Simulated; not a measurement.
# CrSe2 (model structure) sheet: optical absorption

Wanted: the polarisability per area and the absorbance of a CrSe2 (model structure) sheet. The cell was made here by substitution or stacking, whether or not such a phase is known.

Calculated with an electronic-structure code; DFT, PBE, plane-wave PAW, default files, scalar-relativistic, independent-particle optical response without local fields.

## 1. The starting structure

The cell holds 3 atoms: 2 Se and 1 Cr. Cell: a = 3.562 Å, b = 3.562 Å, c = 29.467 Å, α = 90.0°, β = 90.0°, γ = 120.0°. All Te replaced by Se in a single layer of CrTe2. Vacuum lies along c. The height across the vacuum is the one that the program set for its solve, not the one typed.

## 2. Relaxation

The structure was built or cut out here, so it is relaxed before any spectrum is computed.

This step: DFT, PBE, plane-wave PAW, default files, scalar-relativistic, relaxation.

The input, input.yaml:

```yaml
crystal:
  lattice:
    - [3.56164607, 0.0, 0.0]
    - [-1.78082304, 3.08447598, 0.0]
    - [0.0, 0.0, 19.07343433]
  atoms:
    - { symbol: Se, position: [0.0, 0.0, 0.4257217] }
    - { symbol: Se, position: [0.66666667, 0.33333333, 0.5742783] }
    - { symbol: Cr, position: [0.33333333, 0.66666667, 0.5], spin: 3.0 }
  periodic: [true, true, false]
magnetization:
  spin_polarized: true
kpoints:
  mp_grid: { grid: [9, 9, 1] }
scf:
  occupations: { method: fermi_dirac, width: 0.05 }
hamiltonian:
  xc: pbe
  pseudopotentials: { kind: paw }
output:
  forces: true
  stress: true
relax:
  f_tol: 0.02
  max_steps: 50
  cell: {}
```

Command:

```
> dft run input.yaml --threads 4 --pin off --max-ram 8192MiB --backend cpu --events-out ev --progress --plain --runs-dir out
```

Numbers of over 12 decimals in the logs are rounded to 6 here.

The log of the run:

```text
Warning: crystal.periodic: the lattice vector that does not repeat stood 0.000° off the slab's normal, 19.073 Å along it as the deck builds it. The run solves the slab on a vector along the normal, 29.467 Å long, with every atom where it was (on the deck's vector they left 16.24 Å outside them, and the widest stretch free of ions among them is 1.42 Å). A fractional position that the run reports is one of the run's ce [...]
crystal.periodic: the lattice vector that does not repeat stood 0.000° off the slab's normal, 19.073 Å along it as the deck builds it. The run solves the slab on a vector along the normal, 29.467 Å long, with every atom where it was (on the deck's vector they left 16.24 Å outside them, and the widest stretch free of ions among them is 1.42 Å). A fractional position that the run reports is one of the run's cell, which [...]
Engine: dft, x86_64-unknown-linux-gnu
Pseudopotentials: kind: paw
Pseudopotential: Se, paw, valence charge 16, recommended cutoff 420 eV (normal), Se.paw
Pseudopotential: Cr, paw, valence charge 14, recommended cutoff 420 eV (normal), Cr.paw
Functional definition: PBE
  parameter kappa = 0.804
  parameter beta = 0.066725
  exchange = pbe_x(kappa = kappa, mu = beta*pi^2/3)
  correlation = pbe_c(beta = beta)
Crystal: 3 atoms, lattice volume = 323.719 Å³
Basis set: ecut = 420 eV, 6273 PW (Γ), exchange–correlation on 48×48×400 points (8 copies of the dense FFT grid, shifted against one another)
Bands: 30, of which v1, the nominal top of the filled ones, is band 23 counted from 1 (22 counted from 0)
Symmetry: 12 space group operations
Space group: P-3m1 (ITA 164), of the structure as read, at distance tolerance 6.9e-5 Å
Magnetic group: BNS 164.85 (UNI 1315), of the structure as read, at distance tolerance 6.9e-5 Å
k-points: 12 of 81
Non-local potential: Se, projectors of the file, l = 0: 2, l = 1: 2, l = 2: 3, l = 3: 1
Non-local potential: Cr, projectors of the file, l = 0: 3, l = 1: 2, l = 2: 3, l = 3: 1
PAW form: soft (Blöchl's): semilocal exchange-correlation on the pseudo side does not see the compensation charge
PAW one-centre angular grid: Se, 590 points (default); XC on 64 Gauss nodes
PAW one-centre angular grid: Cr, 590 points (default); XC on 64 Gauss nodes
Initial density: superposition of atomic densities (neutral atoms: chi_scale 0, normalization atom)
Starting moments: Σ|m| = 3 μB on 1 of 3 sites
Initial wavefunctions: pseudopotential atomic-orbital guess
Functional: x = pbe(κ = 0.804, μ = 0.219515), c = pbe(β = 0.066725)
SCF iter   1: F=—  HF=-14318.053301 eV  |F-HF|=—  |Δ(HF+E_count)|=         —  Δρ=2.81e-2 (↑2.81e-2 ↓1.81e-2)  dr2=7.25e0  dr2_m=2.12e-1  M=2.047 μB ∫|m|=2.857 μB  β_m=0.30  ethr=3.10e-3  ⟨swp⟩=13.2  Hψ=4523  notcnv=0
Mixer restart at iter 1: flushing history
preconditioner: auto → LDOS  [metal: Δε(μ)=0.020 eV  Ē_g=9.137 eV  σ=0.050 eV  W_gap=0.10  n_scr=18 (ndim 8)  ℏωp=8.8 eV  f_vac=0.772  D(μ)=3.34/eV (n_scr^D=12)]
spin=Collinear: LDOS preconditioning applied to the charge; magnetization (m = ρ↑ − ρ↓) channel mixes plain (no charge-response kernel on spin).
SCF iter   2: F=—  HF=-14317.296623 eV  |F-HF|=—  |Δ(HF+E_count)|=   7.57e-1  Δρ=1.46e-2 (↑1.46e-2 ↓1.30e-2)  dr2=2.86e0  dr2_m=6.79e-2  M=2.066 μB ∫|m|=2.956 μB  β_m=0.48  ethr=3.10e-3  ⟨swp⟩=3.3  Hψ=1512  notcnv=0  defer=46
SCF iter   3: F=—  HF=-14317.143541 eV  |F-HF|=—  |Δ(HF+E_count)|=   1.53e-1  Δρ=4.61e-3 (↑1.95e-3 ↓4.61e-3)  dr2=8.59e-2  dr2_m=1.98e-2  M=2.133 μB ∫|m|=3.052 μB  β_m=0.57  ethr=3.10e-3  ⟨swp⟩=3.0  Hψ=1207  notcnv=0  defer=46
SCF iter   4: F=—  HF=-14317.180497 eV  |F-HF|=—  |Δ(HF+E_count)|=         —  Δρ=2.64e-3 (↑2.64e-3 ↓1.95e-3)  dr2=3.36e-3  dr2_m=1.45e-2  M=2.168 μB ∫|m|=3.171 μB  β_m=0.57  ethr=1.87e-4  ⟨swp⟩=3.0  Hψ=1385  notcnv=0  defer=46
SCF iter   5: F=—  HF=-14317.182705 eV  |F-HF|=—  |Δ(HF+E_count)|=   2.21e-3  Δρ=9.21e-4 (↑9.21e-4 ↓8.18e-4)  dr2=4.71e-4  dr2_m=2.12e-3  M=2.162 μB ∫|m|=3.172 μB  β_m=0.72  ethr=7.29e-6  ⟨swp⟩=2.9  Hψ=1512  notcnv=0  defer=46
SCF iter   6: F=—  HF=-14317.183510 eV  |F-HF|=—  |Δ(HF+E_count)|=   8.05e-4  Δρ=9.17e-5 (↑9.17e-5 ↓8.19e-5)  dr2=1.58e-5  dr2_m=1.79e-5  M=2.160 μB ∫|m|=3.177 μB  β_m=0.79  ethr=1.02e-6  ⟨swp⟩=3.5  Hψ=1660  notcnv=0  defer=46
SCF iter   7: F=—  HF=-14317.183532 eV  |F-HF|=—  |Δ(HF+E_count)|=   2.26e-5  Δρ=2.13e-5 (↑2.13e-5 ↓1.67e-5)  dr2=1.85e-6  dr2_m=4.51e-7  M=2.159 μB ∫|m|=3.178 μB  β_m=0.79  ethr=3.43e-8  ⟨swp⟩=3.1  Hψ=1494  notcnv=0  defer=46
SCF iter   8: F=—  HF=-14317.183537 eV  |F-HF|=—  |Δ(HF+E_count)|=   4.66e-6  Δρ=4.06e-6 (↑3.34e-6 ↓4.06e-6)  dr2=6.28e-8  dr2_m=2.49e-8  M=2.159 μB ∫|m|=3.178 μB  β_m=0.75  ethr=4.03e-9  ⟨swp⟩=3.0  Hψ=1509  notcnv=0  defer=46
SCF iter   9: F=—  HF=-14317.183537 eV  |F-HF|=—  |Δ(HF+E_count)|=   2.13e-7  Δρ=1.80e-6 (↑1.80e-6 ↓1.24e-6)  dr2=2.21e-9  dr2_m=6.35e-9  M=2.159 μB ∫|m|=3.178 μB  β_m=0.86  ethr=1.37e-10  ⟨swp⟩=3.3  Hψ=1526  notcnv=0  defer=46
SCF iter  10: F=-14317.183537 eV  HF=-14317.183537 eV  |F-HF|=2.26e-9  |Δ(HF+E_count)|=   3.23e-8  Δρ=2.11e-7 (↑2.11e-7 ↓1.07e-7)  dr2=1.84e-10  dr2_m=4.43e-11  M=2.159 μB ∫|m|=3.178 μB  ethr=4.81e-12  ⟨swp⟩=2.5  Hψ=2638  notcnv=0
SCF 1 converged in 10 iterations: F = -14317.183537 eV  dr2 = 1.84e-10
  greatest PAW one-centre occupation: 1.000 electrons in one spin orbital (limit 2), on the Cr atom at site 2 (counted from 0), in its partial waves of l = 0
relax step   1: F+E_penalty+E_count = -14317.18353732 eV  Δ(F+E_penalty+E_count) = +0.000e0 eV  max|allowed force component| = 2.467e-1 eV/Å  Δτ_max = 0.0000 Å  P = -1.503 N/m  Ω = 323.719 Å³  fix = [c, alpha, beta]  reactions: c +0.000 N/m  (10 SCF iters, dr2 threshold 1.00e-7 eV, accepted)
Crystal: 3 atoms, lattice volume = 308.560 Å³
Basis set: ecut = 420 eV, 6009 PW (Γ), exchange–correlation on 48×48×400 points (8 copies of the dense FFT grid, shifted against one another)
Initial density: handed on by an earlier stage of this run
Starting moments: Σ|m| = 3 μB on 1 of 3 sites; this step starts from the density that it was given
Initial wavefunctions: those handed on with the density
iter 1 solved again at ethr=2.31e-5 eV; its pass at ethr=3.10e-3 eV (dr2=1.06e-2 eV) is discarded
SCF iter   1: F=—  HF=-14317.229364 eV  |F-HF|=—  |Δ(HF+E_count)|=         —  Δρ=1.47e-3 (↑1.47e-3 ↓1.16e-3)  dr2=1.10e-2  dr2_m=1.67e-3  M=2.192 μB ∫|m|=3.154 μB  β_m=0.65  ethr=2.31e-5  ⟨swp⟩=3.0  Hψ=4997  notcnv=0
preconditioner: auto → LDOS  [metal: Δε(μ)=0.064 eV  Ē_g=8.618 eV  σ=0.050 eV  W_gap=0.30  n_scr=12 (ndim 8)  ℏωp=9.0 eV  f_vac=0.771  D(μ)=2.52/eV (n_scr^D=10)]
[...]
SCF iter   4: F=—  HF=-14317.237441 eV  |F-HF|=—  |Δ(HF+E_count)|=   3.43e-5  Δρ=2.15e-5 (↑1.12e-5 ↓2.15e-5)  dr2=2.14e-6  dr2_m=2.11e-7  M=2.193 μB ∫|m|=3.136 μB  β_m=0.67  ethr=6.13e-8  ⟨swp⟩=2.6  Hψ=1184  notcnv=0
SCF iter   5: F=—  HF=-14317.237450 eV  |F-HF|=—  |Δ(HF+E_count)|=   8.32e-6  Δρ=6.77e-6 (↑5.74e-6 ↓6.77e-6)  dr2=3.05e-7  dr2_m=1.72e-8  M=2.193 μB ∫|m|=3.136 μB  β_m=0.62  ethr=4.64e-9  ⟨swp⟩=3.7  Hψ=1564  notcnv=0
SCF iter   6: F=—  HF=-14317.237451 eV  |F-HF|=—  |Δ(HF+E_count)|=   9.37e-7  Δρ=2.17e-6 (↑1.50e-6 ↓2.17e-6)  dr2=7.59e-9  dr2_m=5.19e-9  M=2.193 μB ∫|m|=3.136 μB  β_m=0.81  ethr=6.63e-10  ⟨swp⟩=3.4  Hψ=1514  notcnv=0
SCF iter   7: F=-14317.237451 eV  HF=-14317.237451 eV  |F-HF|=3.04e-10  |Δ(HF+E_count)|=   1.21e-7  Δρ=7.23e-7 (↑7.23e-7 ↓3.85e-7)  dr2=3.97e-9  dr2_m=1.34e-10  M=2.193 μB ∫|m|=3.136 μB  ethr=1.65e-11  ⟨swp⟩=2.3  Hψ=2495  notcnv=0
SCF 3 converged in 7 iterations: F = -14317.237451 eV  dr2 = 3.97e-9
relax step   3: F+E_penalty+E_count = -14317.23745084 eV  Δ(F+E_penalty+E_count) = -5.963e-3 eV  max|allowed force component| = 8.510e-2 eV/Å  Δτ_max = 0.0045 Å  P = -0.442 N/m  Ω = 305.629 Å³  energy of the carried Pulay correction = +5.736e-4 eV  fix = [c, alpha, beta]  reactions: c -0.000 N/m  (7 SCF iters, dr2 threshold 3.00e-7 eV, accepted)
[...]
relax step   4: F+E_penalty+E_count = -14317.23879739 eV  Δ(F+E_penalty+E_count) = -1.347e-3 eV  max|allowed force component| = 3.853e-3 eV/Å  Δτ_max = 0.0043 Å  P = +0.017 N/m  Ω = 303.588 Å³  energy of the carried Pulay correction = +6.404e-4 eV  fix = [c, alpha, beta]  reactions: c +0.000 N/m  (6 SCF iters, dr2 threshold 3.00e-7 eV, accepted)
Initial wavefunctions: pseudopotential atomic-orbital guess (no wavefunctions were taken with the density)
iter 1 solved again at ethr=1.14e-6 eV; its pass at ethr=3.10e-3 eV (dr2=5.23e-4 eV) is discarded
SCF iter   1: F=—  HF=-14317.238331 eV  |F-HF|=—  |Δ(HF+E_count)|=         —  Δρ=1.45e-5 (↑1.44e-5 ↓1.45e-5)  dr2=1.24e-6  dr2_m=1.39e-7  M=2.192 μB ∫|m|=3.105 μB  β_m=0.65  ethr=1.14e-6  ⟨swp⟩=5.1  Hψ=6801  notcnv=0
eigensolver tolerance schedule: the retry pair's looser diagonalisation over-reported the residual by 421.10 of it (diagonalisation noise at 0.18 of the residual, at the tolerance the schedule requests for it); recorded, not acted on — ethr = c·dr2/N_el stays at c = 1.0e-1
preconditioner: auto → LDOS  [metal: Δε(μ)=0.065 eV  Ē_g=8.680 eV  σ=0.050 eV  W_gap=0.31  n_scr=12 (ndim 8)  ℏωp=9.0 eV  f_vac=0.773  D(μ)=2.44/eV (n_scr^D=10)]
spin=Collinear: LDOS preconditioning applied to the charge; magnetization (m = ρ↑ − ρ↓) channel mixes plain (no charge-response kernel on spin).
SCF iter   2: F=—  HF=-14317.238234 eV  |F-HF|=—  |Δ(HF+E_count)|=   9.66e-5  Δρ=6.46e-6 (↑5.62e-6 ↓6.46e-6)  dr2=2.69e-7  dr2_m=1.27e-8  M=2.192 μB ∫|m|=3.105 μB  β_m=0.51  ethr=2.69e-9  ⟨swp⟩=3.6  Hψ=1557  notcnv=0
SCF iter   3: F=—  HF=-14317.238234 eV  |F-HF|=—  |Δ(HF+E_count)|=   1.49e-7  Δρ=3.34e-6 (↑2.04e-6 ↓3.34e-6)  dr2=6.72e-8  dr2_m=6.35e-9  M=2.192 μB ∫|m|=3.105 μB  β_m=0.58  ethr=5.85e-10  ⟨swp⟩=3.2  Hψ=1516  notcnv=0
SCF iter   4: F=—  HF=-14317.238234 eV  |F-HF|=—  |Δ(HF+E_count)|=   1.35e-7  Δρ=1.29e-6 (↑9.19e-7 ↓1.29e-6)  dr2=2.60e-9  dr2_m=2.23e-9  M=2.192 μB ∫|m|=3.105 μB  β_m=0.69  ethr=1.46e-10  ⟨swp⟩=2.2  Hψ=979  notcnv=0
SCF iter   5: F=—  HF=-14317.238234 eV  |F-HF|=—  |Δ(HF+E_count)|=   5.00e-8  Δρ=5.89e-7 (↑5.89e-7 ↓3.27e-7)  dr2=1.28e-9  dr2_m=4.57e-10  M=2.192 μB ∫|m|=3.106 μB  β_m=0.66  ethr=5.65e-12  ⟨swp⟩=3.0  Hψ=1516  notcnv=0
SCF iter   6: F=—  HF=-14317.238235 eV  |F-HF|=—  |Δ(HF+E_count)|=   3.09e-9  Δρ=6.81e-8 (↑2.66e-8 ↓6.81e-8)  dr2=2.44e-11  dr2_m=2.29e-12  M=2.192 μB ∫|m|=3.106 μB  β_m=0.72  ethr=2.79e-12  ⟨swp⟩=3.6  Hψ=1407  notcnv=0
SCF iter   7: F=—  HF=-14317.238235 eV  |F-HF|=—  |Δ(HF+E_count)|=  8.62e-10  Δρ=4.47e-8 (↑4.47e-8 ↓1.33e-8)  dr2=4.61e-12  dr2_m=1.58e-12  M=2.192 μB ∫|m|=3.106 μB  β_m=0.66  ethr=1.00e-12  ⟨swp⟩=1.9  Hψ=827  notcnv=0
iter 8 met the thresholds in force, and the SCF goes on: an eigenvalue changes by 0.12 meV, over its tolerance of 0.05 meV (output.eigenvalues, Limitations)
SCF iter   8: F=-14317.238235 eV  HF=-14317.238235 eV  |F-HF|=1.64e-11  |Δ(HF+E_count)|=  4.17e-10  Δρ=5.66e-9 (↑4.55e-9 ↓5.66e-9)  dr2=1.10e-13  dr2_m=6.80e-15  M=2.192 μB ∫|m|=3.106 μB  β_m=0.61  ethr=1.00e-12  ⟨swp⟩=6.1  Hψ=3453  notcnv=0
SCF iter   9: F=-14317.238235 eV  HF=-14317.238235 eV  |F-HF|=7.09e-11  |Δ(HF+E_count)|=  3.64e-12  Δρ=3.16e-9 (↑3.16e-9 ↓1.42e-9)  dr2=2.18e-14  dr2_m=7.63e-15  M=2.192 μB ∫|m|=3.106 μB  ethr=1.00e-12  ⟨swp⟩=4.0  Hψ=2482  notcnv=0
SCF 5 converged in 9 iterations: F = -14317.238235 eV  dr2 = 2.18e-14
relax step   5: F+E_penalty+E_count = -14317.23823450 eV  Δ(F+E_penalty+E_count) = +5.629e-4 eV  max|allowed force component| = 4.138e-3 eV/Å  Δτ_max = 0.0000 Å  P = +0.016 N/m  Ω = 303.588 Å³  fix = [c, alpha, beta]  reactions: c +0.000 N/m  stress off target by 1.63e-2 N/m on what of the cell is left free  SCF on the basis re-selected at this cell (its energy is not comparable with the rows above)  (9 SCF iters)
basis re-selected at this cell: Δ(F+E_penalty+E_count) = +5.629e-4 eV, ΔP = -0.000 N/m vs the last step (what re-selecting the basis moved, of the pressure what is left beyond the Pulay correction that the steps carried, after the strain that the cell walked since its last selection, with what the two solves' SCF thresholds leave and, on support functions, any second-order correction that the steps lacked; it is no m [...]
SCF converged after 9 iterations
an eigenvalue changed by more than its tolerance at an iteration that met the thresholds in force, so the SCF went on 1 time: the last check found none over its tolerance
Magnetization: 2.1923 μB (24.0962 up, 21.9038 down)
Absolute magnetization: 3.0857 μB (∫|ρ↑−ρ↓|, with the PAW one-centre terms)
Spin contamination: 0.2240 ħ² per cell (⟨S²⟩ above its minimum at these occupations)
Per-site moments (μB) at R_I (Å): [(-0.155179, 1.027232), (-0.155179, 1.027232), (2.380928, 1.027232)]
Free energy (F): -14317.238235 eV
Harris-Foulkes:  -14317.238235 eV  (|F-HF|=7.09e-11)
Internal energy: -14317.218553 eV  (E = F + TS)
E sigma→0 (E₀):  -14317.228394 eV
Entropy (-TS):   -0.019681 eV (-6.560 meV/atom)
Fermi energy:    -5.504169 eV
--- Per-component energies (eV) ---
  E_band       = -1680.422037
  E_kinetic    = 577.484444
  E_local      = -114639.448789  (includes V_loc(G=0)·N_el)
  E_nonlocal   = -1109.729528
  E_hartree    = 56833.931045
  E_xc         = -346.781420
  E_vxc        = -372.662252  (∫ρ·V_xc dr)
  E_paw        = -5019.483038  (= ΣΔE_a)
  E_vpaw       = 196.072811  (= ΣTr[D̂ρ^β])
  E_aug_tail   = -0.000801  (compensation charges beyond the density's cutoff)
  E_ewald      = 49386.809534
  E_smearing   = -0.019681  (= −TS)
  E_closure    = 0.000000  (closes the sum)
  Σ components = -14317.238235   (vs F -14317.238235, Δ=0.00e0)
--- Forces (eV/Å), atoms counted from 1 ---
  atom   1  Se    -0.00000000     0.00000000    -0.00413752
  atom   2  Se     0.00000000    -0.00000000     0.00413752
  atom   3  Cr    -0.00000000     0.00000000     0.00000000
  max |Σ_I F_I| component: 1.73e-18 eV/Å
--- 2D stress c σ (N/m, compression-positive) ---
        0.016329      -0.000000      -0.000000
       -0.000000       0.016329      -0.000000
       -0.000000      -0.000000       0.000000
  P = ½ c Tr σ = 0.0163 N/m
--- Relaxed structure (4 steps of the walk, 4 accepted, 1 SCFs on fresh bases) ---
  F+E_penalty+E_count = -14317.23823450 eV   max|allowed force component| = 4.138e-3 eV/Å   (the final SCF, on the basis selected at the relaxed cell)
  cell:  # Å, volume = 303.5875 Å³
    - [3.449125, 2.795551632405545e-9, 0]
    - [-1.724562, 2.987030, 0]
    - [0, 0, 29.466969]
  atoms:
    - { symbol: Se, position: [0, 0, 0.272896] }
    - { symbol: Se, position: [0.666667, 0.333333, 0.374386] }
    - { symbol: Cr, position: [0.333333, 0.666667, 0.323641] }
```

It took 6.3 s on 4 threads of AMD EPYC 9R45, shared host; peak memory 0.85 GiB; 23 s of CPU time.

With the open boundary the program solves in a cell lengthened to 29.5 Å along the normal; volumes below are of that cell.

Step by step:

| step | energy less that of the first step (eV) | largest force component (eV/Å) | volume (Å³) |
| --- | --- | --- | --- |
| 1 | 0.0000 | 0.2467 | 323.72 |
| 2 | -0.0480 | 0.1926 | 308.56 |
| 3 | -0.0539 | 0.0851 | 305.63 |
| 4 | -0.0553 | 0.0039 | 303.59 |
| 5* | -0.0547 | 0.0041 | 303.59 |

Relaxation steps marked * repeat the geometry before them on a plane-wave basis chosen anew for their cell, so energy and pressure can jump there.

Forces are held to the 12 operations that the run works with; a distortion that breaks them can't arise in this run.

| cell as run | before | after | change |
| --- | --- | --- | --- |
| a (Å) | 3.562 | 3.449 | -3.2 % |
| b (Å) | 3.562 | 3.449 | -3.2 % |

The atoms that moved most (Å, along periodic axes as changes of fractional coordinates times the final cell, across vacuum about the mean position):

| atom | dx | dy | dz | length |
| --- | --- | --- | --- | --- |
| Se2 | 0.000 | 0.000 | 0.079 | 0.079 |
| Se1 | 0.000 | 0.000 | -0.079 | 0.079 |

The relaxed structure:

```cif
data_structure
_symmetry_space_group_name_H-M 'P 1'
_symmetry_Int_Tables_number 1
_cell_length_a 3.4491
_cell_length_b 3.4491
_cell_length_c 29.4670
_cell_angle_alpha 90.000
_cell_angle_beta 90.000
_cell_angle_gamma 120.000
_cell_volume 303.59
loop_
_atom_site_label
_atom_site_type_symbol
_atom_site_fract_x
_atom_site_fract_y
_atom_site_fract_z
_atom_site_occupancy
Se1 Se 0.00000 0.00000 0.27290 1
Se2 Se 0.66667 0.33333 0.37439 1
Cr3 Cr 0.33333 0.66667 0.32364 1
```

The relaxation ends with a largest force component of 0.0041 eV/Å.

(Continued in part 2 of 2.)

[Logs are printed without paths, hosts, clocks, repeated set-up lines and the standing remarks that a program may print on its own settings, such as how far it seeks lower states.]

[Hosts, paths, dates, database ids (printed as entryN), source tags and the programs' standing remarks are cut or masked in the printed files.]
